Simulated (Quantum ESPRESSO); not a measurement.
# Grüneisen parameters and expansion of LiH (Fm-3m)

Which modes of LiH drive its thermal expansion?

Measurements to reproduce:
- heat capacity C_P per formula unit 28.1 J/mol/K and bulk modulus 33.7 GPa near room temperature (given in “High-Throughput Prediction of Finite-Temperature Properties using the Quasi-Harmonic Approximation”, 2016, arXiv:1603.06924)

Calculated with Quantum ESPRESSO 7.5; DFT LDA, scalar-relativistic, plane waves, PseudoDojo norm-conserving pseudopotentials.

The database entry behind the starting cell differs from later determinations by our own check (the deuteride, about 0.2 % short), so it need not match the best structure at ambient conditions.

## Step 1: The structure

The structure is cubic, space group Fm-3m (No. 225). The conventional cell has a = 4.074 Å, b = 4.074 Å, c = 4.074 Å, α = 90.00°, β = 90.00°, γ = 90.00°. Nearest to Li lie 6 H at 2.04 Å. H has 6 Li at 2.04 Å nearest. Farther neighbours are not listed.

## Step 2: Probe on a coarse mesh

A cheap single point shows whether the cell is a metal or an insulator and how far it is from rest; that sets the k-mesh and the occupations of what follows.

File probe.in:

```
 &control
    calculation='scf',
    prefix='x',
    outdir='./tmp',
    pseudo_dir='./pseudo',
    tprnfor=.true.,
    tstress=.true.,
    verbosity='high',
 /
 &system
    ibrav=0,
    nat=2,
    ntyp=2,
    ecutwfc=74.0,
    occupations='smearing',
    smearing='gaussian',
    degauss=0.01,
 /
 &electrons
    conv_thr=1.0d-07,
    mixing_beta=0.7,
    electron_maxstep=100,
 /
ATOMIC_SPECIES
 Li      6.9400  Li.upf
 H       1.0080  H.upf
CELL_PARAMETERS angstrom
     0.000000000    2.036750000    2.036750000
     2.036750000    0.000000000    2.036750000
     2.036750000    2.036750000    0.000000000
ATOMIC_POSITIONS crystal
 Li     0.000000000   0.000000000   0.000000000
 H      0.500000000   0.500000000   0.500000000
K_POINTS automatic
 8 8 8 0 0 0
```

Run with:

```console
OMP_NUM_THREADS=1 mpirun -n 8 pw.x -nk 8 -in probe.in > probe.out
```

Output:

```text
Program PWSCF v.7.5

     This program is part of the open-source Quantum ESPRESSO suite
     for quantum simulation of materials; please cite
         "P. Giannozzi et al., J. Phys.:Condens. Matter 21 395502 (2009);
         "P. Giannozzi et al., J. Phys.:Condens. Matter 29 465901 (2017);
         "P. Giannozzi et al., J. Chem. Phys. 152 154105 (2020);
     in publications or presentations arising from this work. More details at

     Message from routine setup:
     using ibrav=0 with symmetry is DISCOURAGED, use correct ibrav instead

     G-vector sticks info
     --------------------
     sticks:   dense  smooth     PW     G-vecs:    dense   smooth      PW
     Sum         595     595    199                 9841     9841    1759

     Using Slab Decomposition

     bravais-lattice index     =            0
     lattice parameter (alat)  =       5.4432  a.u.
     unit-cell volume          =     114.0354 (a.u.)^3
     number of atoms/cell      =            2
     number of atomic types    =            2
     number of electrons       =         4.00
     number of Kohn-Sham states=            6
     kinetic-energy cutoff     =      74.0000  Ry
     charge density cutoff     =     296.0000  Ry
     scf convergence threshold =      1.0E-07
     mixing beta               =       0.7000
     number of iterations used =            8  plain     mixing
     Exchange-correlation= SLA  PW   NOGX NOGC
                           (   1   4   0   0   0   0   0)

     celldm(1)=   5.443166  celldm(2)=   0.000000  celldm(3)=   0.000000
     celldm(4)=   0.000000  celldm(5)=   0.000000  celldm(6)=   0.000000

     crystal axes: (cart. coord. in units of alat)
               a(1) = (   0.000000   0.707107   0.707107 )
               a(2) = (   0.707107   0.000000   0.707107 )
               a(3) = (   0.707107   0.707107   0.000000 )

     reciprocal axes: (cart. coord. in units 2 pi/alat)
               b(1) = ( -0.707107  0.707107  0.707107 )
               b(2) = (  0.707107 -0.707107  0.707107 )
               b(3) = (  0.707107  0.707107 -0.707107 )

     PseudoPot. # 1 for Li read from file:
     ./pseudo/Li.upf
     Pseudo is Norm-conserving, Zval =  3.0
     Using radial grid of 1944 points,  4 beta functions with:
                l(1) =   0
                l(2) =   0
                l(3) =   1
                l(4) =   1

     PseudoPot. # 2 for H  read from file:
     ./pseudo/H.upf
     Pseudo is Norm-conserving, Zval =  1.0
     Using radial grid of 1180 points,  3 beta functions with:
                l(1) =   0
                l(2) =   0
                l(3) =   1

     atomic species   valence    mass     pseudopotential
     Li                3.00     6.94000     Li( 1.00)
     H                 1.00     1.00800     H ( 1.00)

     48 Sym. Ops., with inversion, found

                                    s                        frac. trans.

      isym =  1     identity

 cryst.   s( 1) = (     1          0          0      )
                  (     0          1          0      )
                  (     0          0          1      )

 cart.    s( 1) = (  1.0000000 -0.0000000  0.0000000 )
                  ( -0.0000000  1.0000000  0.0000000 )
                  ( -0.0000000  0.0000000  1.0000000 )

      isym =  2     180 deg rotation - cart. axis [0,0,1]

 cryst.   s( 2) = (     0          1         -1      )
                  (     1          0         -1      )
                  (     0          0         -1      )

 cart.    s( 2) = ( -1.0000000  0.0000000  0.0000000 )
                  (  0.0000000 -1.0000000  0.0000000 )
                  (  0.0000000 -0.0000000  1.0000000 )

      isym =  3     180 deg rotation - cart. axis [0,1,0]

 cryst.   s( 3) = (     0         -1          1      )
                  (     0         -1          0      )
                  (     1         -1          0      )

 cart.    s( 3) = ( -1.0000000 -0.0000000 -0.0000000 )
                  (  0.0000000  1.0000000 -0.0000000 )
                  (  0.0000000  0.0000000 -1.0000000 )

      isym =  4     180 deg rotation - cart. axis [1,0,0]

 cryst.   s( 4) = (    -1          0          0      )
                  (    -1          0          1      )
                  (    -1          1          0      )

 cart.    s( 4) = (  1.0000000  0.0000000 -0.0000000 )
                  ( -0.0000000 -1.0000000 -0.0000000 )
                  ( -0.0000000 -0.0000000 -1.0000000 )

      isym =  5     180 deg rotation - cart. axis [1,1,0]

 cryst.   s( 5) = (    -1          0          1      )
[...]
cart.    s( 5) = ( -0.0000000  1.0000000 -0.0000000 )
[...]
isym =  6     180 deg rotation - cart. axis [1,-1,0]

 cryst.   s( 6) = (     0         -1          0      )
[...]
cart.    s( 6) = (  0.0000000 -1.0000000 -0.0000000 )
[...]
isym =  7      90 deg rotation - cart. axis [0,0,-1]

 cryst.   s( 7) = (     0          1          0      )
[...]
cart.    s( 7) = (  0.0000000  1.0000000  0.0000000 )
[...]
isym =  8      90 deg rotation - cart. axis [0,0,1]

 cryst.   s( 8) = (     1          0         -1      )
[...]
cart.    s( 8) = ( -0.0000000 -1.0000000  0.0000000 )
[...]
isym =  9     180 deg rotation - cart. axis [1,0,1]

 cryst.   s( 9) = (    -1          1          0      )
[...]
cart.    s( 9) = (  0.0000000  0.0000000  1.0000000 )
[...]
isym = 10     180 deg rotation - cart. axis [-1,0,1]

 cryst.   s(10) = (     0          0         -1      )
[...]
cart.    s(10) = ( -0.0000000  0.0000000 -1.0000000 )
[...]
isym = 11      90 deg rotation - cart. axis [0,1,0]

 cryst.   s(11) = (     0          0          1      )
[...]
cart.    s(11) = ( -0.0000000 -0.0000000  1.0000000 )
[...]
isym = 12      90 deg rotation - cart. axis [0,-1,0]

 cryst.   s(12) = (     1         -1          0      )
[...]
cart.    s(12) = (  0.0000000 -0.0000000 -1.0000000 )
[...]
isym = 13     180 deg rotation - cart. axis [0,1,1]

 cryst.   s(13) = (     1          0          0      )
[...]
cart.    s(13) = ( -1.0000000  0.0000000 -0.0000000 )
[...]
isym = 14     180 deg rotation - cart. axis [0,1,-1]

 cryst.   s(14) = (    -1          0          0      )
[...]
occupation numbers
     1.0000   1.0000   0.0000   0.0000   0.0000   0.0000

          k = 0.2652 0.0884-0.0884 (  1233 PWs)   bands (ev):

   -43.0774  -4.0046  10.9120  13.6883  14.1211  17.4150

     occupation numbers
     1.0000   1.0000   0.0000   0.0000   0.0000   0.0000

          k = 0.3536 0.1768-0.1768 (  1230 PWs)   bands (ev):

   -43.0620  -2.9610   7.3091  12.2985  13.7493  16.3710

     occupation numbers
     1.0000   1.0000   0.0000   0.0000   0.0000   0.0000

          k =-0.2652-0.4419 0.4419 (  1217 PWs)   bands (ev):

[...]
occupation numbers
[...]
k =-0.1768-0.3536 0.3536 (  1226 PWs)   bands (ev):

[...]
occupation numbers
[...]
k =-0.0884-0.2652 0.2652 (  1232 PWs)   bands (ev):

[...]
occupation numbers
[...]
k = 0.0000-0.1768 0.1768 (  1229 PWs)   bands (ev):

[...]
occupation numbers
[...]
k = 0.3536 0.0000 0.0000 (  1243 PWs)   bands (ev):

[...]
occupation numbers
[...]
k = 0.4419 0.0884-0.0884 (  1236 PWs)   bands (ev):

[...]
occupation numbers
[...]
k =-0.1768-0.5303 0.5303 (  1225 PWs)   bands (ev):

[...]
occupation numbers
[...]
k =-0.0884-0.4419 0.4419 (  1223 PWs)   bands (ev):

[...]
occupation numbers
[...]
k = 0.0000-0.3536 0.3536 (  1211 PWs)   bands (ev):

[...]
k = 0.5303-0.0000 0.0000 (  1238 PWs)   bands (ev):

[...]
k =-0.0884-0.6187 0.6187 (  1225 PWs)   bands (ev):

[...]
k = 0.0000-0.5303 0.5303 (  1214 PWs)   bands (ev):

[...]
k =-0.7071 0.0000 0.0000 (  1234 PWs)   bands (ev):

[...]
k = 0.3536 0.1768 0.0000 (  1228 PWs)   bands (ev):

[...]
occupation numbers
[...]
k =-0.2652-0.4419 0.6187 (  1230 PWs)   bands (ev):

[...]
occupation numbers
[...]
k =-0.1768-0.3536 0.5303 (  1218 PWs)   bands (ev):

[...]
occupation numbers
[...]
k =-0.1768-0.5303 0.7071 (  1230 PWs)   bands (ev):

[...]
occupation numbers
[...]
k =-0.0884-0.4419 0.6187 (  1217 PWs)   bands (ev):

[...]
occupation numbers
[...]
k = 0.0000-0.3536 0.5303 (  1216 PWs)   bands (ev):

[...]
occupation numbers
     1.0000   1.0000   0.0000   0.0000   0.0000   0.0000

          k =-0.7071 0.1768-0.0000 (  1222 PWs)   bands (ev):

   -43.0412   0.2614   3.5944   7.9400  11.0174  16.8950

     occupation numbers
     1.0000   1.0000   0.0000   0.0000   0.0000   0.0000

          k =-0.7071 0.3536 0.0000 (  1216 PWs)   bands (ev):

   -43.0410   0.1490   5.2496   5.2496  11.4908  17.1102

     occupation numbers
     1.0000   1.0000   0.0000   0.0000   0.0000   0.0000

     the Fermi energy is     1.4755 ev

!    total energy              =     -15.44805757 Ry
     estimated scf accuracy    <       0.00000004 Ry
     smearing contrib. (-TS)   =      -0.00000000 Ry
     internal energy E=F+TS    =     -15.44805757 Ry

     The total energy is F=E-TS. E is the sum of the following terms:
     one-electron contribution =      -7.99168754 Ry
     hartree contribution      =       3.23235313 Ry
     xc contribution           =      -3.88326935 Ry
     ewald contribution        =      -6.80545381 Ry

     convergence has been achieved in   4 iterations

     Forces acting on atoms (cartesian axes, Ry/au):

     atom    1 type  1   force =     0.00000000    0.00000000    0.00000000
     atom    2 type  2   force =     0.00000000   -0.00000000    0.00000000
     The non-local contrib.  to forces
     atom    1 type  1   force =     0.00000000   -0.00000000    0.00000000
     atom    2 type  2   force =    -0.00000000    0.00000000    0.00000000
     The ionic contribution  to forces
     atom    1 type  1   force =     0.00000000    0.00000000    0.00000000
     atom    2 type  2   force =     0.00000000   -0.00000000    0.00000000
     The local contribution  to forces
     atom    1 type  1   force =    -0.00000000   -0.00000000   -0.00000000
     atom    2 type  2   force =    -0.00000000   -0.00000000   -0.00000000
     The core correction contribution to forces
     atom    1 type  1   force =     0.00000000    0.00000000    0.00000000
     atom    2 type  2   force =     0.00000000    0.00000000    0.00000000
     The Hubbard contrib.    to forces
     atom    1 type  1   force =     0.00000000    0.00000000    0.00000000
     atom    2 type  2   force =     0.00000000    0.00000000    0.00000000
     The SCF correction term to forces
     atom    1 type  1   force =    -0.00000000    0.00000000    0.00000000
     atom    2 type  2   force =     0.00000000    0.00000000   -0.00000000

     Total force =     0.000000     Total SCF correction =     0.000000

     Computing stress (Cartesian axis) and pressure

          total   stress  (Ry/bohr**3)                   (kbar)     P=      -41.00
  -0.00027874  -0.00000000  -0.00000000          -41.00       -0.00       -0.00
   0.00000000  -0.00027874  -0.00000000            0.00      -41.00       -0.00
  -0.00000000   0.00000000  -0.00027874           -0.00        0.00      -41.00

     kinetic stress (kbar)   9753.17     -0.00     -0.00
                               -0.00   9753.17     -0.00
                               -0.00     -0.00   9753.17

     local   stress (kbar)   -321.33      0.00      0.00
                                0.00   -321.33     -0.00
                                0.00     -0.00   -321.33

     nonloc. stress (kbar)  -6380.27      0.00      0.00
                                0.00  -6380.27      0.00
                                0.00      0.00  -6380.27

     hartree stress (kbar)   1389.91     -0.00     -0.00
                               -0.00   1389.91      0.00
                               -0.00      0.00   1389.91

     exc-cor stress (kbar)  -1556.15      0.00      0.00
                                0.00  -1556.15      0.00
                                0.00      0.00  -1556.15

     corecor stress (kbar)      0.00      0.00      0.00
                                0.00      0.00      0.00
                                0.00      0.00      0.00

     ewald   stress (kbar)  -2926.33      0.00      0.00
                                0.00  -2926.33      0.00
                                0.00      0.00  -2926.33

     hubbard stress (kbar)      0.00      0.00      0.00
                                0.00      0.00      0.00
                                0.00      0.00      0.00

     DFT-D   stress (kbar)      0.00      0.00      0.00
[...]
XDM     stress (kbar)      0.00      0.00      0.00
[...]
dft-nl  stress (kbar)      0.00      0.00      0.00
                                0.00      0.00      0.00
                                0.00      0.00      0.00

     TS-vdW  stress (kbar)      0.00      0.00      0.00
                                0.00      0.00      0.00
                                0.00      0.00      0.00

     MDB     stress (kbar)      0.00      0.00      0.00
                                0.00      0.00      0.00
                                0.00      0.00      0.00

     3D-RISM stress (kbar)      0.00      0.00      0.00
                                0.00      0.00      0.00
                                0.00      0.00      0.00

     Writing all to output data dir ./tmp/x.save/ :
     XML data file, charge density, pseudopotentials, collected wavefunctions

   JOB DONE.
```

Run time: 0.95 s. Hardware: 8 MPI ranks of Arm Neoverse V2, shared host.

This step gave:

* volume per atom: 8.449 Å³
* pressure: -4.1 GPa
* gap on the k-mesh: 2.660 eV

The start is under -4.1 GPa at this level and looks like an insulator or semiconductor on this mesh.

[end of part 1 of 8]

[Logs are printed without paths, hosts, clocks, repeated set-up lines and the standing remarks that a program may print on its own settings, such as how far it seeks lower states.]

[Hosts, paths, dates, database ids (printed as entryN), source tags and the programs' standing remarks are cut or masked in the printed files.]

[A step with changed settings may run another functional than the one named; its input shows which.]

[Of the runs on displaced cells, only some may be shown.]
